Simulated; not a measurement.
**GaS (layers cut from the bulk crystal): the gap up the ladder of methods**

Which level of theory is worth its cost for the gap of GaS (layers cut from the bulk crystal)?

Main program and level: unnamed code; density functionals, hybrids and G0W0, plane waves, PAW.

## Step 1: Starting point

The cell holds 8 atoms: 4 S and 4 Ga. Its edges and angles: a = 3.546 Å, b = 3.546 Å, c = 47.400 Å, α = 90.0°, β = 90.0°, γ = 120.0°. It derives from GaS. Regions: layer 1, 4 atoms (2 S and 2 Ga); layer 2, 4 atoms (2 S and 2 Ga). Vacuum lies along c.

The structure was relaxed with PBEsol-D3(BJ). At the settings of the band run the largest force is still 0.06 eV/Å. The runs that relaxed it are not among those shown. The Coulomb interaction is cut off across the vacuum.

## Step 2: PBEsol on the 6×6×1 mesh

The cheap functional maps the bands first; the places of the edges decide which points the dearer methods must see.

This step: DFT, PBEsol, plane waves, PAW; PAW set soft_1.

Contents of input.yaml:

```yaml
crystal:
  lattice:
    - [3.5464086612, 0.0, 0.0]
    - [-1.7732043306, 3.0712799928, 0.0]
    - [0.0, 0.0, 47.4]
  atoms:
    - { symbol: S, position: [0.7619484638, 0.2380515363, 0.3722619839] }
    - { symbol: Ga, position: [0.0952817971, 0.9047182029, 0.3952999891] }
    - { symbol: Ga, position: [0.0952817971, 0.9047182029, 0.4463243284] }
    - { symbol: S, position: [0.4286151304, 0.5713848696, 0.4692752707] }
    - { symbol: S, position: [0.0952817971, 0.9047182029, 0.5307247293] }
    - { symbol: Ga, position: [0.4286151304, 0.5713848696, 0.5536756716] }
    - { symbol: Ga, position: [0.4286151304, 0.5713848696, 0.6047000109] }
    - { symbol: S, position: [0.7619484638, 0.2380515363, 0.6277380161] }
  periodic: [true, true, false]
kpoints:
  mp_grid: { grid: [6, 6, 1] }
  band_path:
    path:
      - [0, 0, 0]
      - [0.5, 0, 0]
      - [0.3333333333333, 0.3333333333333, 0]
      - [0, 0, 0]
    npoints: 10
hamiltonian:
  xc: pbesol
  pseudopotentials: { kind: paw, paw: { folder: soft_1 }, xc_functional: pbe }
scf:
  occupations: { method: fermi_dirac, width: 0.02 }
  n_extra_bands: 6
output:
  eigenvalues: true
  forces: true
  stress: true
  write_density: true
  write_potential: true
  elf: true
  volumetric_format: npy
```

Started as:

```console
$ dft run input.yaml --threads 4 --pin off --max-ram 17510MiB --backend cpu --events-out ev --progress --plain --runs-dir out
```

Numbers of over 12 decimals in the logs are rounded to 6 here.

What it wrote:

```text
scf.n_extra_bands = 6 over 38 filled bands (N_el = 76.0): the run solves 44 bands
Engine: dft, aarch64-unknown-linux-gnu
Pseudopotentials: kind: paw
Pseudopotential: S, paw, valence charge 6, recommended cutoff 420 eV (normal), soft_1/S.paw
Pseudopotential: Ga, paw, valence charge 13, recommended cutoff 420 eV (normal), soft_1/Ga.paw
Functional definition: PBEsol
  exchange = pbesol_x
  correlation = pbesol_c
Crystal: 8 atoms, lattice volume = 516.281 Å³
Basis set: ecut = 420 eV, 9957 PW (Γ), exchange–correlation on 48×48×640 points (8 copies of the dense FFT grid, shifted against one another)
Bands: 44, of which v1, the nominal top of the filled ones, is band 38 counted from 1 (37 counted from 0)
Symmetry: 12 space group operations
Space group: P-3m1 (ITA 164), of the structure as read, at distance tolerance 8.0e-5 Å
k-points: 7 of 36
Non-local potential: S, projectors of the file, l = 0: 2, l = 1: 2, l = 2: 1
Non-local potential: Ga, projectors of the file, l = 0: 2, l = 1: 2, l = 2: 3, l = 3: 1
PAW form: soft (Blöchl's): semilocal exchange-correlation on the pseudo side does not see the compensation charge
PAW frozen core: S, regenerated for the run's functional, and the local potential with it (the file was generated under x = pbe(κ = 0.804, μ = 0.219515), c = pbe(β = 0.066725))
PAW frozen core: Ga, regenerated for the run's functional, and the local potential with it (the file was generated under x = pbe(κ = 0.804, μ = 0.219515), c = pbe(β = 0.066725))
PAW one-centre angular grid: S, 110 points (default); XC on 64 Gauss nodes
PAW one-centre angular grid: Ga, 590 points (default); XC on 64 Gauss nodes
Initial density: superposition of atomic densities (neutral atoms: chi_scale 0, normalization atom)
Initial wavefunctions: pseudopotential atomic-orbital guess
Functional: x = pbesol(κ = 0.804, μ = 0.123457), c = pbesol(β = 0.046)
SCF iter   1: F=—  HF=-18518.352749 eV  |F-HF|=—  |Δ(HF+E_count)|=         —  Δρ=2.43e-2  dr2=3.18e0  ethr=3.10e-3  ⟨swp⟩=16.0  Hψ=2005  notcnv=0
preconditioner: auto → Resta (q_TF=auto, 1.982 Å⁻¹)  ε∞=2.2  [insulator: Δε(μ)=2.349 eV  Ē_g=13.240 eV  σ=0.020 eV  W_gap=1.00  n_scr=28 (ndim 8)  ℏωp=14.2 eV  f_vac=0.667  D(μ)=0.00/eV (n_scr^D=0)  ε∞_Penn≈2.2  vacuum switching on, ρ_ref=1.3e-2 e/Å³]
SCF iter   2: F=—  HF=-18517.623231 eV  |F-HF|=—  |Δ(HF+E_count)|=   7.30e-1  Δρ=1.30e-2  dr2=6.32e-1  ethr=3.10e-3  ⟨swp⟩=4.3  Hψ=758  notcnv=0  defer=14
SCF iter   3: F=—  HF=-18517.563814 eV  |F-HF|=—  |Δ(HF+E_count)|=   5.94e-2  Δρ=5.40e-3  dr2=1.33e-1  ethr=8.31e-4  ⟨swp⟩=4.4  Hψ=718  notcnv=0  defer=14
SCF iter   4: F=—  HF=-18517.550118 eV  |F-HF|=—  |Δ(HF+E_count)|=   1.37e-2  Δρ=1.32e-3  dr2=6.38e-3  ethr=1.75e-4  ⟨swp⟩=3.1  Hψ=644  notcnv=0  defer=14
SCF iter   5: F=—  HF=-18517.550127 eV  |F-HF|=—  |Δ(HF+E_count)|=   8.90e-6  Δρ=2.78e-4  dr2=5.62e-4  ethr=8.39e-6  ⟨swp⟩=3.0  Hψ=760  notcnv=0  defer=14
SCF iter   6: F=—  HF=-18517.550076 eV  |F-HF|=—  |Δ(HF+E_count)|=   5.12e-5  Δρ=1.36e-4  dr2=4.11e-4  ethr=7.39e-7  ⟨swp⟩=2.9  Hψ=700  notcnv=0  defer=14
SCF iter   7: F=—  HF=-18517.550088 eV  |F-HF|=—  |Δ(HF+E_count)|=   1.17e-5  Δρ=8.27e-5  dr2=4.70e-5  ethr=5.41e-7  ⟨swp⟩=2.6  Hψ=449  notcnv=0  defer=14
SCF iter   8: F=—  HF=-18517.550175 eV  |F-HF|=—  |Δ(HF+E_count)|=   8.69e-5  Δρ=3.25e-5  dr2=5.76e-6  ethr=6.18e-8  ⟨swp⟩=2.3  Hψ=568  notcnv=0  defer=14
SCF iter   9: F=—  HF=-18517.550175 eV  |F-HF|=—  |Δ(HF+E_count)|=   5.25e-7  Δρ=6.53e-6  dr2=3.49e-7  ethr=7.58e-9  ⟨swp⟩=3.0  Hψ=787  notcnv=0  defer=14
SCF iter  10: F=-18517.550175 eV  HF=-18517.550175 eV  |F-HF|=2.44e-8  |Δ(HF+E_count)|=   3.01e-8  Δρ=1.84e-6  dr2=2.78e-8  ethr=1.32e-10  ⟨swp⟩=25.7  Hψ=3581  notcnv=0
SCF 1 converged in 10 iterations: F = -18517.550175 eV  dr2 = 2.78e-8
[...]
NSCF: frozen V_eff on 31 k-points
SCF converged after 10 iterations
Free energy (F): -18517.550175 eV
Harris-Foulkes:  -18517.550175 eV  (|F-HF|=2.44e-8)
Internal energy: -18517.550175 eV  (E = F + TS)
E sigma→0 (E₀):  -18517.550175 eV
Fermi energy:    -4.861752 eV
--- Per-component energies (eV) ---
  E_band       = -1221.994094
  E_kinetic    = 870.821315
  E_local      = -348034.169534  (includes V_loc(G=0)·N_el)
  E_nonlocal   = -229.035289
  E_hartree    = 174195.938535
  E_xc         = -603.535091
  E_vxc        = -554.657769  (∫ρ·V_xc dr)
  E_paw        = -10177.337305  (= ΣΔE_a)
  E_vpaw       = -1666.841724  (= ΣTr[D̂ρ^β])
  E_aug_tail   = -0.000842  (compensation charges beyond the density's cutoff)
  E_ewald      = 165456.068321
  E_core_change = 3.699714  (= ΣΔE_core)
  E_smearing   = -0.000000  (= −TS)
  E_closure    = 0.000000  (closes the sum)
  Σ components = -18517.550175   (vs F -18517.550175, Δ=0.00e0)
--- Forces (eV/Å), atoms counted from 1 ---
  atom   1  S      0.00000000    -0.00000000    -0.05934703
  atom   2  Ga     0.00000000    -0.00000000    -0.04385983
  atom   3  Ga     0.00000000     0.00000000    -0.02455219
  atom   4  S      0.00000000     0.00000000    -0.00424309
  atom   5  S      0.00000000    -0.00000000     0.00424309
  atom   6  Ga     0.00000000    -0.00000000     0.02455219
  atom   7  Ga     0.00000000     0.00000000     0.04385983
  atom   8  S      0.00000000     0.00000000     0.05934703
  max |Σ_I F_I| component: 2.54e-17 eV/Å
--- 2D stress c σ (N/m, compression-positive) ---
        2.588323      -0.000000       0.000000
       -0.000000       2.588323       0.000000
        0.000000       0.000000       0.000000
  P = ½ c Tr σ = 2.5883 N/m
--- Band table (eV; the first three rows and the last of 7) ---
  k-point 0: bands = [... 34 lower, -6.9237, -6.9237, -6.7449, -5.8859, -3.6636, -3.2700, -2.5572, -2.3942, ... 2 higher]
  k-point 1: bands = [... 34 lower, -7.3493, -7.2756, -6.4743, -5.9232, -2.7616, -2.6302, -1.9789, -1.9253, ... 2 higher]
  k-point 2: bands = [... 34 lower, -7.9719, -7.8750, -6.7159, -6.6094, -3.6406, -3.2900, -2.9291, -2.7307, ... 2 higher]
  k-point 6: bands = [... 34 lower, -8.2036, -8.1873, -7.5761, -7.5761, -3.2176, -2.9129, -2.9129, -2.5779, ... 2 higher]
```

The job ended after 9.7 s (4 threads of Arm Neoverse V2, shared host; peak memory 0.99 GiB).

This step gave:

* filled bands: 38
* gap: 2.030 eV
* valence top at: k = (0.100, 0.000, 0.000)
* conduction bottom at: M
* least direct gap: 2.222 eV
* cell height: 47.40 Å
* thickness between outer atoms: 12.11 Å
* ionisation potential (top face): 5.859 eV
* electron affinity (top face): 3.829 eV

The gap is indirect, with the least direct gap 0.19 eV higher.

## Step 3: PBEsol+SOC on the 6×6×1 mesh

The many-body steps leave out spin-orbit coupling, so its effect is taken from a two-component run, with twice the bands.

This step: DFT, PBEsol with spin-orbit coupling, plane waves, PAW; PAW set soft_1.

input.yaml, the sections that differ from step 2:

```yaml
kpoints:
  mp_grid: { grid: [6, 6, 1] }
  band_path:
    path:
      - [0.0, 0.0, 0.0]
      - [0.5, 0.0, 0.0]
      - [0.3333333333, 0.3333333333, 0.0]
      - [0.1, 0.0, 0.0]
    npoints: 1
hamiltonian:
  xc: pbesol
  pseudopotentials: { kind: paw_fr, paw: { folder: soft_1 }, xc_functional: pbe }
scf:
  occupations: { method: fixed }
  n_extra_bands: 12
magnetization:
  noncollinear: true
  spin_orbit: true
# crystal, output: as in step 2
```

What it wrote:

```text
[...]
non-collinear run that drives no moment, with spin-orbit: no starting moment large enough to seed its density (crystal.atoms[].spin), no starting occupations that ask for one, no magnetisation constraint and no magnetic field, so the semilocal B_xc is pinned to zero
Crystal: 8 atoms, lattice volume = 516.281 Å³
Basis set: ecut = 420 eV, 9957 PW (Γ), exchange–correlation on 48×48×640 points (8 copies of the dense FFT grid, shifted against one another)
Bands: 88, of which v1, the nominal top of the filled ones, is band 76 counted from 1 (75 counted from 0)
Symmetry: 12 space group operations + 12 with time reversal
[...]
k-points: 7 of 36
Projection manifold: j_resolved (fully-relativistic pseudo-atomic orbitals)
[...]
atom   4  S      0.00000000     0.00000000    -0.00562125
  atom   5  S     -0.00000000    -0.00000000     0.00562125
  atom   6  Ga     0.00000000    -0.00000000     0.02525857
  atom   7  Ga     0.00000000     0.00000000     0.04317720
  atom   8  S      0.00000000     0.00000000     0.05795218
  max |Σ_I F_I| component: 1.39e-17 eV/Å
--- 2D stress c σ (N/m, compression-positive) ---
        2.569824      -0.000000       0.000000
        0.000000       2.569824       0.000000
        0.000000       0.000000       0.000000
  P = ½ c Tr σ = 2.5698 N/m
--- Band table (eV; the first three rows and the last of 7) ---
  k-point 0: bands = [... 72 lower, -6.7374, -6.7374, -5.8835, -5.8835, -3.6629, -3.6629, -3.2696, -3.2696, ... 8 higher]
  k-point 1: bands = [... 72 lower, -6.4730, -6.4730, -5.9223, -5.9223, -2.7618, -2.7618, -2.6303, -2.6303, ... 8 higher]
  k-point 2: bands = [... 72 lower, -6.7152, -6.7152, -6.6086, -6.6086, -3.6405, -3.6405, -3.2899, -3.2899, ... 8 higher]
  k-point 6: bands = [... 72 lower, -7.5778, -7.5778, -7.5746, -7.5746, -3.2176, -3.2176, -2.9251, -2.9251, ... 8 higher]
[key lines of the parts left out:]
SCF converged after 10 iterations
Magnetization: |M| = 0.0000 μB,  M = (+0.0000, +0.0000, +0.0000) μB
Free energy (F): -18517.874914 eV
Fermi energy:    -5.883478 eV
```

Elapsed: 48 s, on 4 threads; peak memory 2.8 GiB; 3.2 min of CPU time.

This step gave:

```yaml
gap: 2.029 eV
valence_top_at: k = (0.100, 0.000, 0.000)
conduction_bottom_at: M
least_direct_gap: 2.221 eV
cell_height: 47.40 Å
thickness_between_outer_atoms: 12.11 Å
ionisation_potential_top_face: 5.858 eV
electron_affinity_top_face: 3.828 eV
```

The gap is that of PBEsol.

## Step 4: HSE06 on the 6×6×1 mesh

The screened hybrid is the usual rung above semilocal functionals: a quarter of exact exchange, cut off beyond a few ångström.

This step: DFT, HSE06, plane waves, PAW; PAW set soft_1.

input.yaml: that of step 3 with these lines changed.

```diff
@@ -25,17 +25,8 @@
 hamiltonian:
-  xc: pbesol
-  pseudopotentials: { kind: paw_fr, paw: { folder: soft_1 }, xc_functional: pbe }
+  xc: hse06
+  pseudopotentials: { kind: paw, paw: { folder: soft_1 } }
 scf:
   occupations: { method: fixed }
-  n_extra_bands: 12
-magnetization:
-  noncollinear: true
-  spin_orbit: true
+  n_extra_bands: 6
 output:
   eigenvalues: true
-  forces: true
-  stress: true
-  write_density: true
-  write_potential: true
-  elf: true
-  volumetric_format: npy
```

What it wrote:

```text
[...]
davidson cushion auto → on  (no smearing: the cushion is to keep the highest requested band from converging to the state above it; pin scf.eigensolver.cushion to override)
Crystal: 8 atoms, lattice volume = 516.281 Å³
Basis set: ecut = 420 eV, 9957 PW (Γ)
Bands: 44, of which v1, the nominal top of the filled ones, is band 38 counted from 1 (37 counted from 0)
[... 1 set-up line as in the run before ...]
[...]
k-points: 7 of 36
[...]
k-point 0: bands = [... 34 lower, -7.6104, -7.6104, -7.3387, -6.4437, -3.1242, -2.7500, -1.9882, -1.8153, ... 2 higher]
  k-point 1: bands = [... 34 lower, -8.0613, -7.9855, -7.0813, -6.5092, -2.2409, -2.1006, -1.4403, -1.4066, ... 2 higher]
  k-point 2: bands = [... 34 lower, -8.7336, -8.6326, -7.3259, -7.2311, -3.3071, -2.9204, -2.4572, -2.2004, ... 2 higher]
  k-point 6: bands = [... 34 lower, -9.0373, -9.0228, -8.2354, -8.2354, -2.9199, -2.6064, -2.6064, -2.2778, ... 2 higher]
  the weakly bound empty levels are not read free of the cell's end (exact_exchange)
[key lines of the parts left out:]
Free energy (F): -18749.755459 eV
Fermi energy:    -6.443652 eV
```

It took 3.6 min on 4 threads; peak memory 9 GiB.

Numbers from this step:

```yaml
gap: 2.849 eV
valence_top_at: k = (0.100, 0.000, 0.000)
conduction_bottom_at: M
least_direct_gap: 3.319 eV
ionisation_potential_top_face: 6.434 eV
electron_affinity_top_face: 3.585 eV
```

The gap stands +0.82 eV against PBEsol.

## Step 5: G0W0@PBEsol, 6×6×1 mesh, 414 empty bands, screening to 50 eV, PAW set soft_1 files

G0W0 replaces the xc potential by the self-energy, built once from these orbitals. Only a window of levels is corrected, while the sums run over the empty bands that the input names. This step takes PAW set soft_1 files.

This step: G0W0 on PBEsol, plane waves, PAW; PAW set soft_1.

input.yaml: that of step 4 with these lines changed.

```diff
@@ -17,16 +17,13 @@
   mp_grid: { grid: [6, 6, 1] }
-  band_path:
-    path:
-      - [0.0, 0.0, 0.0]
-      - [0.5, 0.0, 0.0]
-      - [0.3333333333, 0.3333333333, 0.0]
-      - [0.1, 0.0, 0.0]
-    npoints: 1
 hamiltonian:
-  xc: hse06
-  pseudopotentials: { kind: paw, paw: { folder: soft_1 } }
+  xc: pbesol
+  pseudopotentials: { kind: paw, paw: { folder: soft_1 }, xc_functional: pbe }
 scf:
   occupations: { method: fixed }
-  n_extra_bands: 6
-output:
-  eigenvalues: true
+  convergence: { dr2_threshold: 1.0e-10 }
+gw:
+  n_empty_bands: 414
+  ecut_chi: 50.0
+  qp_bands: [v2, c2]
+  qp_kpoints: band_edges
+  screening: { model: contour_deformation }
```

What it wrote:

```text
[...]
Crystal: 8 atoms, lattice volume = 516.281 Å³
Basis set: ecut = 420 eV, 9957 PW (Γ)
Bands: 46, of which v1, the nominal top of the filled ones, is band 38 counted from 1 (37 counted from 0)
[... 1 set-up line as in the run before ...]
[...]
k-points: 7 of 36
[...]
1    40     -2.6300    -9.7152    -3.6917   -14.4639  0.7817    -1.5548    -1.5732  root
[...]
4    37     -6.4430   -16.9566     1.8195   -14.6726  0.7665    -6.9107    -6.9075  root
     4    38     -6.3131   -17.2620     1.8436   -14.9860  0.7663    -6.7481    -6.7455  root
     4    39     -2.5588    -8.2408    -3.5748   -12.5933  0.7843    -1.7712    -1.7811  root
     4    40     -2.3586    -8.5548    -3.6136   -12.9909  0.7804    -1.5243    -1.5362  root
[key lines of the parts left out:]
SCF converged after 14 iterations
Free energy (F): -18517.550232 eV
Fermi energy:    -5.885764 eV
```

The job ended after 4.2 min (4 threads; peak memory 3.5 GiB).

This step gave:

```yaml
bands_summed: 452
plane_waves_in_the_screening_matrix: 391
g0w0_gap_on_the_mesh: 3.030 eV
k_of_the_valence_top: 0, 0, 0
k_of_the_conduction_bottom: 0, -0.5, 0
starting_gap_on_the_mesh: 2.057 eV
least_direct_g0w0_gap_on_the_computed_points: 3.601 eV
```

The gap on the mesh goes from 2.06 eV to 3.03 eV, a correction of +0.97 eV. Between the two edge states, bare exchange in place of the xc potential would open the gap by 5.83 eV, and correlation takes back 4.86 eV. The start differs from the 2.03 eV found before because this mesh misses an edge.

## Step 6: Gap and cost by level

Times are wall times on 4 threads of Arm Neoverse V2, shared host, good to a factor of about two. G0W0 rows are gaps on the mesh, lowered by the amount that the mesh misses the start's edges, a rough step that assumes the same correction there, and left as they are where G0W0 moved an edge. Each GW time includes its own self-consistent start, and the row with a band path holds that path's cost.

```tsv
level	mesh	empty bands, cutoff	gap (eV)	least direct gap (eV)	time
PBEsol	6×6×1	-	2.03	2.22	9.7 s
PBEsol+SOC	6×6×1	-	2.03	2.22	48 s
HSE06	6×6×1	-	2.85	3.32	3.6 min
G0W0@PBEsol	6×6×1	414, 50 eV	3.00	-	4.2 min
```

## Step 7: What came out

* PBEsol: 2.03 eV
* PBEsol+SOC: 2.03 eV
* HSE06: 2.85 eV
* G0W0@PBEsol: 3.00 eV (452 bands)
* how G0W0 is read: gap on the mesh, lowered by the amount that the mesh misses the start's edges, a rough step that assumes the same correction there
* known limits: not at the basis limit; coarse mesh for a sheet; no spin-orbit coupling

In words: The lowest rung within 0.25 eV of G0W0@PBEsol is HSE06 (2.85 eV). Of the functionals, HSE06 lies nearest G0W0@PBEsol (−0.15 eV). Spin-orbit coupling changes the PBEsol gap by −0.001 eV; only rows marked SOC hold it. Bands and cutoff are finite, so the gap is not at the basis limit. The miss can reach some tenths of an eV and take either sign; the mesh is an error of its own. The mesh in the plane is coarse for a sheet; gap and any exciton binding can still move on denser ones.

[Paths, hosts, dates, memory and timing lines, banners, echoed tables and standing remarks are left out of the program output.]

[Logs are printed without paths, hosts, clocks, repeated set-up lines and the standing remarks that a program may print on its own settings, such as how far it seeks lower states.]

[Runs of the session that timed out or met a known fault of the program may be left out.]

[Cells called generated may have been cut or substituted from an entry of the Crystallography Open Database or the Materials Project.]

[Hosts, paths, dates, database ids (printed as entryN), source tags and the programs' standing remarks are cut or masked in the printed files.]
